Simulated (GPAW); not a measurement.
**Core-hole calculation of the F K edge in KAgF3 (Cmmm)**

How does the F K edge of KAgF3 (Cmmm) move when the bonds are compressed or stretched?

Program: GPAW 26.7.0. Level of theory: X-ray absorption from dipole matrix elements to empty bands, plane-wave PAW PBE. Results are calculated unless marked as measured.

Most raw output is cut from this account.

### Step 1. Set-up

The structure is orthorhombic, space group Cmmm (No. 65). The conventional cell has a = 6.186 Å, b = 6.270 Å, c = 4.150 Å, α = 90.00°, β = 90.00°, γ = 90.00°. Nearest to Ag lie 6 F at 2.08 to 2.20 Å. Nearest to K lie 12 F at 3.03 to 3.13 Å. F has 2 Ag at 2.08 Å and 4 K at 3.09 to 3.13 Å nearest. Nearest to F lie 2 Ag at 2.20 Å and 4 K at 3.03 Å. Farther neighbours and most contacts between anions are not listed.

Coordinates:

```cif
data_structure
_symmetry_space_group_name_H-M 'P 1'
_symmetry_Int_Tables_number 1
_cell_length_a 4.4040
_cell_length_b 4.4040
_cell_length_c 4.1500
_cell_angle_alpha 90.000
_cell_angle_beta 90.000
_cell_angle_gamma 90.773
_cell_volume 80.48
loop_
_atom_site_label
_atom_site_type_symbol
_atom_site_fract_x
_atom_site_fract_y
_atom_site_fract_z
_atom_site_occupancy
Ag1 Ag 0.50000 0.50000 0.00000 1
K2 K 0.00000 0.00000 0.50000 1
F3 F 0.50000 0.50000 0.50000 1
F4 F 0.00000 0.50000 0.00000 1
F5 F 0.50000 0.00000 0.00000 1
```

### Step 2. The field without a hole

A plain self-consistent run shows whether there is a gap, which decides the set-up of the core-hole run.

The input, scf.py:

```python
import numpy as np
from ase import Atoms
from ase.parallel import parprint, paropen
from gpaw import GPAW, PW, FermiDirac, Mixer, MixerDif, setup_paths
from gpaw.test import gen
setup_paths.insert(0, '.')
gen('F', name='nch1s', xcname='PBE', corehole=(1, 0, 0), write_xml=True)
from gpaw.mpi import world
world.barrier()

atoms = Atoms('AgKF3',
    cell=[[3.093, -3.135, 0],
     [3.093, 3.135, 0],
     [0, 0, 4.15]],
    scaled_positions=[[0.5, 0.5, 0],
     [0, 0, 0.5],
     [0.5, 0.5, 0.5],
     [0, 0.5, 0],
     [0.5, 0, 0]],
    pbc=True)
atoms.calc = calc = GPAW(legacy_gpaw=True, mode=PW(500, force_complex_dtype=True), xc='PBE', setups={2: 'nch1s'},
    kpts={'size': (6, 6, 6), 'gamma': True}, occupations=FermiDirac(0.05),
    charge=0, mixer=Mixer(0.1, 5, 50), maxiter=150,
    convergence={'density': 0.0001, 'eigenstates': 1e-6}, txt='scf.txt')
energy = atoms.get_potential_energy() + calc.get_reference_energy()
ef = calc.get_fermi_level()
out = dict(energy=energy, fermi=ef, forces=atoms.get_forces().tolist())
parprint(f'all-electron energy {energy:.4f} eV, Fermi level {ef:.4f} eV')
ev = np.array([[calc.get_eigenvalues(k, s) for k in range(len(calc.get_ibz_k_points()))] for s in range(calc.get_number_of_spins())])
out['homo'], out['lumo'], out['counts'] = ev[ev < ef].max(), ev[ev > ef].min(), sorted(set((ev < ef).sum((0, 2)).tolist()))
out['filled'] = (ev[:, 0] < ef).sum(1).tolist()
import json
with paropen('out.json', 'w') as f:
    json.dump(out, f)
```

Run with:

```
OMP_NUM_THREADS=1 mpirun -n 4 gpaw python scf.py
```

Run time: 20 s. Hardware: 4 MPI ranks of Arm Neoverse V1, shared host; peak memory 0.21 GiB.

The mesh shows no gap, so the system is treated as a metal and the core electron is put at the Fermi level (neutral cell).

### Step 3. Supercell without a hole, the energy reference

The photon energy needs a difference of total energies, so the cell and mesh of the coming hole run are first run without a hole.

Changes to scf.py since step 2:

```diff
@@ -10,14 +10,19 @@
 
-atoms = Atoms('AgKF3',
-    cell=[[3.093, -3.135, 0],
-     [3.093, 3.135, 0],
-     [0, 0, 4.15]],
-    scaled_positions=[[0.5, 0.5, 0],
-     [0, 0, 0.5],
-     [0.5, 0.5, 0.5],
-     [0, 0.5, 0],
-     [0.5, 0, 0]],
+atoms = Atoms('Ag2K2F6',
+    cell=[[3.093, -3.135, 4.15],
+     [3.093, 3.135, 4.15],
+     [-3.093, -3.135, 4.15]],
+    scaled_positions=[[0.5, 0, 0.5],
+     [0.5, 0.5, 0],
+     [0, 0.25, 0.25],
+     [0, 0.75, 0.75],
+     [0.5, 0.25, 0.75],
+     [0.5, 0.75, 0.25],
+     [0, 0.25, 0.75],
+     [0, 0.75, 0.25],
+     [0.5, 0.75, 0.75],
+     [0.5, 0.25, 0.25]],
     pbc=True)
-atoms.calc = calc = GPAW(legacy_gpaw=True, mode=PW(500, force_complex_dtype=True), xc='PBE', setups={2: 'nch1s'},
-    kpts={'size': (6, 6, 6), 'gamma': True}, occupations=FermiDirac(0.05),
+atoms.calc = calc = GPAW(legacy_gpaw=True, mode=PW(500, force_complex_dtype=True), xc='PBE', setups={4: 'nch1s'},
+    kpts={'size': (4, 4, 4), 'gamma': True}, occupations=FermiDirac(0.1),
     charge=0, mixer=Mixer(0.1, 5, 50), maxiter=150,
```

The job ended after 28 s (4 MPI ranks; peak memory 0.27 GiB).

Reference energy: -338281.186 eV with the cores included.

### Step 4. Spectrum with XCH, F atom 3

The holes are 6.1 Å apart. In GPAW the data set carries the hole's charge, so charge=0 means a charged cell and charge=-1 a neutral one. The excited electron is kept in the cell, where it fills the lowest empty states and screens the hole. After the field has converged, empty bands are computed with the density fixed and the dipole matrix elements are summed.

The absorber has 2 Ag at 2.08 Å (linear, site symmetry mmm).

The input, xas.py:

```python
import numpy as np
from ase import Atoms
from ase.parallel import parprint, paropen
from gpaw import GPAW, PW, FermiDirac, Mixer, MixerDif, setup_paths
from gpaw.test import gen
setup_paths.insert(0, '.')
gen('F', name='fch1s', xcname='PBE', corehole=(1, 0, 1), write_xml=True)
from gpaw.mpi import world
world.barrier()

atoms = Atoms('Ag2K2F6',
    cell=[[3.093, -3.135, 4.15],
     [3.093, 3.135, 4.15],
     [-3.093, -3.135, 4.15]],
    scaled_positions=[[0.5, 0, 0.5],
     [0.5, 0.5, 0],
     [0, 0.25, 0.25],
     [0, 0.75, 0.75],
     [0.5, 0.25, 0.75],
     [0.5, 0.75, 0.25],
     [0, 0.25, 0.75],
     [0, 0.75, 0.25],
     [0.5, 0.75, 0.75],
     [0.5, 0.25, 0.25]],
    pbc=True)
atoms.calc = calc = GPAW(legacy_gpaw=True, mode=PW(500, force_complex_dtype=True), xc='PBE', setups={4: 'fch1s'},
    kpts={'size': (4, 4, 4), 'gamma': True}, occupations=FermiDirac(0.1),
    charge=-1, mixer=Mixer(0.1, 5, 50), maxiter=150,
    convergence={'density': 0.0001, 'eigenstates': 1e-6}, txt='scf.txt')
energy = atoms.get_potential_energy() + calc.get_reference_energy()
ef = calc.get_fermi_level()
out = dict(energy=energy, fermi=ef, forces=atoms.get_forces().tolist())
parprint(f'all-electron energy {energy:.4f} eV, Fermi level {ef:.4f} eV')
ev = np.array([[calc.get_eigenvalues(k, s) for k in range(len(calc.get_ibz_k_points()))] for s in range(calc.get_number_of_spins())])
out['homo'], out['lumo'], out['counts'] = ev[ev < ef].max(), ev[ev > ef].min(), sorted(set((ev < ef).sum((0, 2)).tolist()))
out['filled'] = (ev[:, 0] < ef).sum(1).tolist()

from ase.units import Ha
from gpaw.xas import dipole_matrix_elements
nb = int(calc.get_number_of_electrons() / 2) + 99
top, nb = nb, nb + 8 + nb // 12
nscf = calc.fixed_density(kpts={'size': (5, 5, 5), 'gamma': True}, nbands=nb,
    convergence={'bands': top, 'eigenstates': 5e-3}, maxiter=60, txt='nscf.txt')
cell = atoms.cell.array
ops = [cell.T @ U.T @ np.linalg.inv(cell.T) for U in nscf.wfs.kd.symmetry.op_scc]
E = np.arange(-6, 34, 0.1)
fwhm = np.interp(E, [4, 25], [0.9, 3.5])
Y, X, zero, highest = 0, 0, 1e9, 1e9
for spin in range(nscf.get_number_of_spins()):
    wfs = nscf.wfs
    mine = wfs.bd.get_slice()  # this rank's bands
    A = dipole_matrix_elements(wfs.setups[4])
    eps = np.zeros((wfs.kd.nibzkpts, nb))
    d = np.zeros((3, A.shape[1], wfs.kd.nibzkpts, nb), complex)
    for kpt in wfs.kpt_u:
        if kpt.s == spin and 4 in kpt.P_ani:
            eps[kpt.k, mine] = kpt.eps_n * Ha
            d[:, :, kpt.k, mine] = (kpt.weight * wfs.nspins / 2) ** 0.5 * np.inner(A, kpt.P_ani[4])
    world.sum(eps)
    world.sum(d)
    T = np.einsum('amkn,bmkn->abkn', d, d.conj()).real
    T = sum(np.einsum('ai,ijkn,bj->abkn', R, T, R) for R in ops) / len(ops)
    empty = eps > ef
    zero, highest = min(zero, eps[empty].min()), min(highest, eps[:, top - 1].min())
    lines = [(eps, T, empty)] if spin == 0 else lines + [(eps, T, empty)]
for eps, T, empty in lines:
    f = np.einsum('aakn->akn', T).reshape(3, -1)
    x = eps.ravel() - zero
    w = np.interp(x, E, fwhm) / 2.35482
    g = np.exp(-0.5 * ((E[:, None] - x) / w) ** 2) / (w * (2 * np.pi) ** 0.5)
    Y = Y + (f * empty.ravel()) @ g.T
    X = X + (f * ~empty.ravel()) @ g.T
out.update(E=E.round(2).tolist(), xas=Y.tolist(), xes=X.tolist(), zero=zero, valid=highest - zero, nk=len(eps), nb=nb)
for i in range(0, len(E), 10):
    parprint(f'{E[i]:7.2f}', *(f'{v:10.3e}' for v in Y[:, i]))
import json
with paropen('out.json', 'w') as f:
    json.dump(out, f)
```

Run with:

```
OMP_NUM_THREADS=1 mpirun -n 4 gpaw python xas.py
```

Run time: 98 s. Hardware: 4 MPI ranks; peak memory 0.42 GiB.

The F K spectrum, F atom 3, excited-electron core hole (neutral cell) (energy from the lowest empty level; intensity scaled to a mean of 1 over the first 20 eV; polarised curves are means over the symmetry-equivalent atoms):

```
E (eV)  isotropic  ε ∥ x  ε ∥ y  ε ∥ z
  -2.0       0.00   0.00   0.00   0.00
  -1.5       0.00   0.00   0.00   0.00
  -1.0       0.01   0.00   0.00   0.04
  -0.5       0.20   0.00   0.00   0.61
   0.0       0.59   0.00   0.00   1.75
   0.5       0.34   0.00   0.00   1.01
   1.0       0.04   0.00   0.00   0.12
   1.5       0.01   0.00   0.00   0.01
   2.0       0.03   0.02   0.02   0.05
   2.5       0.09   0.05   0.05   0.16
   3.0       0.19   0.10   0.10   0.35
   3.5       0.27   0.14   0.13   0.54
   4.0       0.56   0.24   0.24   1.20
   4.5       1.01   0.40   0.40   2.21
   5.0       1.47   0.76   0.77   2.86
   5.5       1.82   1.52   1.55   2.38
   6.0       2.13   2.36   2.41   1.61
   6.5       2.16   2.62   2.63   1.24
   7.0       1.91   2.24   2.14   1.34
   7.5       1.68   1.63   1.50   1.90
   8.0       1.56   1.18   1.10   2.40
   8.5       1.50   1.01   0.99   2.50
   9.0       1.43   1.04   1.02   2.23
   9.5       1.30   1.12   1.09   1.69
  10.0       1.11   1.09   1.07   1.17
  10.5       0.96   0.97   0.97   0.94
  11.0       0.93   0.86   0.86   1.07
  11.5       0.94   0.73   0.72   1.36
  12.0       0.89   0.57   0.56   1.54
  12.5       0.77   0.43   0.43   1.46
  13.0       0.63   0.35   0.37   1.19
  13.5       0.53   0.34   0.37   0.89
  14.0       0.50   0.39   0.44   0.67
  14.5       0.56   0.54   0.61   0.53
  15.0       0.72   0.80   0.91   0.45
  15.5       0.95   1.16   1.30   0.40
  16.0       1.21   1.55   1.70   0.39
  16.5       1.42   1.87   1.99   0.42
  17.0       1.54   2.05   2.11   0.48
  17.5       1.55   2.06   2.04   0.54
  18.0       1.44   1.91   1.81   0.59
  18.5       1.25   1.64   1.51   0.60
  19.0       1.04   1.33   1.20   0.58
  19.5       0.84   1.05   0.95   0.53
  20.0       0.70   0.84   0.78   0.48
  20.5       0.62   0.73   0.69   0.43
  21.0       0.59   0.69   0.67   0.42
  21.5       0.62   0.72   0.70   0.45
  22.0       0.70   0.79   0.78   0.53
  22.5       0.80   0.90   0.88   0.64
  23.0       0.93   1.02   0.99   0.77
  23.5       1.06   1.16   1.12   0.91
  24.0       1.20   1.30   1.24   1.05
  24.5       1.31   1.41   1.36   1.17
  25.0       1.40   1.50   1.45   1.26
  25.5       1.46   1.55   1.52   1.32
  26.0       1.48   1.56   1.56   1.33
  26.5       1.48   1.55   1.57   1.32
  27.0       1.46   1.52   1.57   1.30
  27.5       1.45   1.48   1.57   1.29
  28.0       1.45   1.45   1.56   1.34
  28.5       1.46   1.42   1.54   1.44
  29.0       1.50   1.39   1.50   1.60
  29.5       1.54   1.35   1.45   1.81
  30.0       1.58   1.31   1.39   2.04
  30.5       1.61   1.26   1.31   2.25
  31.0       1.62   1.21   1.25   2.41
  31.5       1.62   1.18   1.20   2.48
  32.0       1.59   1.16   1.17   2.44
```

Main maxima below 24 eV (height): 0.1 eV (0.60), 6.3 eV (2.20) and 17.3 eV (1.56). A K edge sees empty p states on the absorber.

The total-energy difference is 691.78 eV. One term is added: -9.97 eV, since the hole is spin-paired here and a spin-polarised one costs that much less in the free atom (computed apart). The photon energy is then 681.81 eV. The functional leaves an error of a few eV in such absolute values.

### Step 5. Reference energy of the supercell

The cell changes for the next run, so it gets a reference energy of its own.

The cell differs from the one that the last finished run ended in (a 6.051 → 5.864 Å, b 6.051 → 5.864 Å, c 6.051 → 5.864 Å).

Changes to scf.py since step 3:

```diff
@@ -11,5 +11,5 @@
 atoms = Atoms('Ag2K2F6',
-    cell=[[3.093, -3.135, 4.15],
-     [3.093, 3.135, 4.15],
-     [-3.093, -3.135, 4.15]],
+    cell=[[2.99727817, -3.03797836, 4.02156625],
+     [2.99727817, 3.03797836, 4.02156625],
+     [-2.99727817, -3.03797836, 4.02156625]],
     scaled_positions=[[0.5, 0, 0.5],
```

Run with:

```
OMP_NUM_THREADS=1 mpirun -n 4 gpaw python scf.py
```

It took 25 s on 4 MPI ranks; peak memory 0.27 GiB.

Reference energy: -338280.483 eV with the cores included.

### Step 6. Spectrum with XCH, F atom 3

Shorter bonds are expected to push antibonding states and scattering resonances up, and longer ones down; the cell is scaled to test that.

Changed against the first core-hole run: volume scale from 1 to 0.91.

Changes to xas.py since step 4:

```diff
@@ -11,5 +11,5 @@
 atoms = Atoms('Ag2K2F6',
-    cell=[[3.093, -3.135, 4.15],
-     [3.093, 3.135, 4.15],
-     [-3.093, -3.135, 4.15]],
+    cell=[[2.99727817, -3.03797836, 4.02156625],
+     [2.99727817, 3.03797836, 4.02156625],
+     [-2.99727817, -3.03797836, 4.02156625]],
     scaled_positions=[[0.5, 0, 0.5],
@@ -39,3 +39,3 @@
 from gpaw.xas import dipole_matrix_elements
-nb = int(calc.get_number_of_electrons() / 2) + 99
+nb = int(calc.get_number_of_electrons() / 2) + 90
 top, nb = nb, nb + 8 + nb // 12
```

Run with:

```
OMP_NUM_THREADS=1 mpirun -n 4 gpaw python xas.py
```

The job ended after 85 s (4 MPI ranks; peak memory 0.4 GiB).

```
E (eV)  first run  this run
  -2.0       0.00      0.00
  -1.0       0.01      0.01
   0.0       0.59      0.65
   1.0       0.04      0.05
   2.0       0.03      0.04
   3.0       0.19      0.20
   4.0       0.56      0.58
   5.0       1.47      1.67
   6.0       2.13      2.28
   7.0       1.91      1.56
   8.0       1.56      1.46
   9.0       1.43      1.63
  10.0       1.11      1.25
  11.0       0.93      0.94
  12.0       0.89      0.88
  13.0       0.63      0.63
  14.0       0.50      0.48
  15.0       0.72      0.62
  16.0       1.21      1.01
  17.0       1.54      1.37
  18.0       1.44      1.42
  19.0       1.04      1.16
  20.0       0.70      0.81
  21.0       0.59      0.59
  22.0       0.70      0.55
  23.0       0.93      0.69
  24.0       1.20      0.91
  25.0       1.40      1.17
  26.0       1.48      1.37
  27.0       1.46      1.44
  28.0       1.45      1.40
  29.0       1.50      1.36
  30.0       1.58      1.39
  31.0       1.62      1.46
  32.0       1.59      1.53
```

Against the first run the r.m.s. difference is 13 %. The highest intensity below 16 eV goes from 6.3 eV (2.20) to 5.9 eV (2.30).

The photon energy of the zero moves by +0.72 eV.

### Step 7. Reference energy of the supercell

The cell differs from the one that the last finished run ended in (a 5.864 → 6.111 Å, b 5.864 → 6.111 Å, c 5.864 → 6.111 Å).

Changes to scf.py since step 5:

```diff
@@ -11,5 +11,5 @@
 atoms = Atoms('Ag2K2F6',
-    cell=[[2.99727817, -3.03797836, 4.02156625],
-     [2.99727817, 3.03797836, 4.02156625],
-     [-2.99727817, -3.03797836, 4.02156625]],
+    cell=[[3.12362575, -3.16604162, 4.19109178],
+     [3.12362575, 3.16604162, 4.19109178],
+     [-3.12362575, -3.16604162, 4.19109178]],
     scaled_positions=[[0.5, 0, 0.5],
```

Run with:

```
OMP_NUM_THREADS=1 mpirun -n 4 gpaw python scf.py
```

Run time: 28 s. Hardware: 4 MPI ranks; peak memory 0.27 GiB.

Reference energy: -338281.272 eV with the cores included.

### Step 8. Spectrum with XCH, F atom 3

Changed against the first core-hole run: volume scale from 1 to 1.03.

Changes to xas.py since step 6:

```diff
@@ -11,5 +11,5 @@
 atoms = Atoms('Ag2K2F6',
-    cell=[[2.99727817, -3.03797836, 4.02156625],
-     [2.99727817, 3.03797836, 4.02156625],
-     [-2.99727817, -3.03797836, 4.02156625]],
+    cell=[[3.12362575, -3.16604162, 4.19109178],
+     [3.12362575, 3.16604162, 4.19109178],
+     [-3.12362575, -3.16604162, 4.19109178]],
     scaled_positions=[[0.5, 0, 0.5],
@@ -39,3 +39,3 @@
 from gpaw.xas import dipole_matrix_elements
-nb = int(calc.get_number_of_electrons() / 2) + 90
+nb = int(calc.get_number_of_electrons() / 2) + 102
 top, nb = nb, nb + 8 + nb // 12
```

Run with:

```
OMP_NUM_THREADS=1 mpirun -n 4 gpaw python xas.py
```

The job ended after 1.7 min (4 MPI ranks; peak memory 0.43 GiB).

```
E (eV)  first run  this run
  -2.0       0.00      0.00
  -1.0       0.01      0.01
   0.0       0.59      0.56
   1.0       0.04      0.04
   2.0       0.03      0.03
   3.0       0.19      0.18
   4.0       0.56      0.56
   5.0       1.47      1.43
   6.0       2.13      2.05
   7.0       1.91      1.98
   8.0       1.56      1.59
   9.0       1.43      1.38
  10.0       1.11      1.07
  11.0       0.93      0.94
  12.0       0.89      0.89
  13.0       0.63      0.63
  14.0       0.50      0.51
  15.0       0.72      0.76
  16.0       1.21      1.29
  17.0       1.54      1.59
  18.0       1.44      1.42
  19.0       1.04      0.99
  20.0       0.70      0.68
  21.0       0.59      0.62
  22.0       0.70      0.76
  23.0       0.93      1.02
  24.0       1.20      1.28
  25.0       1.40      1.46
  26.0       1.48      1.50
  27.0       1.46      1.47
  28.0       1.45      1.49
  29.0       1.50      1.56
  30.0       1.58      1.63
  31.0       1.62      1.64
  32.0       1.59      1.56
```

The scaled spectrum changes by 4 % r.m.s. The highest intensity below 16 eV goes from 6.3 eV (2.20) to 6.4 eV (2.18).

The photon energy of the zero moves by -0.22 eV.

### Step 9. Reference energy of the supercell

The cell differs from the one that the last finished run ended in (a 6.111 → 6.228 Å, b 6.111 → 6.228 Å, c 6.111 → 6.228 Å).

Changes to scf.py since step 7:

```diff
@@ -11,5 +11,5 @@
 atoms = Atoms('Ag2K2F6',
-    cell=[[3.12362575, -3.16604162, 4.19109178],
-     [3.12362575, 3.16604162, 4.19109178],
-     [-3.12362575, -3.16604162, 4.19109178]],
+    cell=[[3.18313765, -3.22636163, 4.27094124],
+     [3.18313765, 3.22636163, 4.27094124],
+     [-3.18313765, -3.22636163, 4.27094124]],
     scaled_positions=[[0.5, 0, 0.5],
```

Run with:

```
OMP_NUM_THREADS=1 mpirun -n 4 gpaw python scf.py
```

Elapsed: 49 s, on 4 MPI ranks; peak memory 0.29 GiB.

Reference energy: -338281.257 eV with the cores included.

[end of part 1 of 2]

[Logs are printed without paths, hosts, clocks, repeated set-up lines and the standing remarks that a program may print on its own settings, such as how far it seeks lower states.]

[Hosts, paths, dates, database ids (printed as entryN), source tags and the programs' standing remarks are cut or masked in the printed files.]

[Lists of maxima count a maximum above −3 eV only where it reaches 4 % of the highest in the window and stands out from its surroundings by 2 % of it (1.5 % where it reaches 55 %); shoulders and weaker maxima are passed over, and of the rest the first, up to two pre-edge ones and the few strongest are named.]
